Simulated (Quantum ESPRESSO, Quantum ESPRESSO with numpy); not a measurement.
# ZrO2 (Cubic zirconia): pressure against V/V0, fitted and tested on a withheld row

The database entry behind the starting cell differs from later determinations by our own check (about 0.5 % short), so it need not match the best structure at ambient conditions.

System: ZrO2 (Cubic zirconia), 1 Zr and 2 O in the cell, space group Fm-3m. Cell as run: a = 3.615, b = 3.615, c = 3.615 Å, angles 60.0, 60.0, 60.0°, 3 atoms. From the study “ZrO2 (Cubic zirconia): band edges against volume”.

Method: DFT PBE, scalar-relativistic, plane waves, PseudoDojo norm-conserving pseudopotentials, table sr-pbe-0.4.1-standard (Quantum ESPRESSO 7.5). Settings shared by all rows: cutoff 84 Ry, 6×6×6 k-mesh. A parabola through the 5 volumes nearest rest with the conduction minimum at Γ gives dE_g/dlnV = -2.82 eV at V/V0 = 1, and the pressures give a bulk modulus of 237 GPa there, so the gap moves by 12 meV/GPa. Semilocal functionals usually give gaps that are too small, and light masses that are too light along with them. Spin–orbit coupling is left out, which can shift and split bands of the heavier elements.

Symmetry fixes shape and sites; hole masses are thermal values and scatter by a few per cent.

The table, with one value held back:

```csv
V/V0,pressure (GPa)
0.88,39.60
0.91,27.25
0.94,?
0.96,10.56
0.98,5.02
1,0.03
1.02,-4.47
1.04,-8.52
1.06,-12.17
```

Q: What pressure should the row at V/V0 = 0.94 hold? Fit a suitable law to the other rows.

**Law.** The bulk modulus is B = −dP/d ln V, and it changes with volume, so the pressure is fitted as a parabola in u = ln(V/0.98). In symbols, P = c0 + c1 u + c2 u², with pressure in GPa.

**Fit.** Least squares on 8 rows gives c0 = 5.0052, c1 = -261.014 and c2 = 553.031.

```
V/V0          u  computed      fit  computed − fit
0.88   -0.10763     39.60   39.505           0.095
0.91  -0.074108     27.25   27.386          -0.136
0.96  -0.020619     10.56   10.622          -0.062
0.98          0      5.02    5.005           0.015
   1   0.020203      0.03   -0.042           0.072
1.02   0.040005     -4.47   -4.552           0.082
1.04   0.059423     -8.52   -8.552           0.032
1.06   0.078472    -12.17  -12.072          -0.098
```

At V = 0.98, where u = 0, the slope gives B = −dP/d ln V = 261 GPa. The fit crosses zero pressure at u = 0.02, V = 0.9998.

**Prediction.** At V/V0 = 0.94, u = -0.041673, so the law predicts 16.843 GPa. The computed value is 16.72 GPa, 0.123 below the prediction (0.7 % of it). The row lies between fitted rows, so this is an interpolation. The miss is 1.5 times the rms residual of the fit, 0.082.

Wall times in the study that this comes from, which may hold more runs than are used here (Quantum ESPRESSO's pw.x, PBE, ZrO2, 3 atoms, cutoff 84 Ry), all on 8 MPI ranks of Arm Neoverse V1, shared host:

| run | k-mesh | dense mesh | runs | wall time |
| --- | --- | --- | --- | --- |
| SCF | 6×6×6 | – | 11 | 2.6 to 5 s each |
| cell relaxation | 6×6×6 | – | 1 | 12 s |
| states at fixed density | 14×14×14 | 14×14×14 | 9 | 6.5 to 9.2 s each |
| bands at fixed density | – | – | 20 | 1.9 to 14 s each |

Each time is that of one step. Some steps read the files of earlier runs, which need not all be listed here.

[Launcher and loader lines and one remark on files are left out of these logs.]

[Logs are printed without paths, hosts, clocks, repeated set-up lines and the standing remarks that a program may print on its own settings, such as how far it seeks lower states.]

[Hosts, paths, dates, database ids (printed as entryN), source tags and the programs' standing remarks are cut or masked in the printed files.]
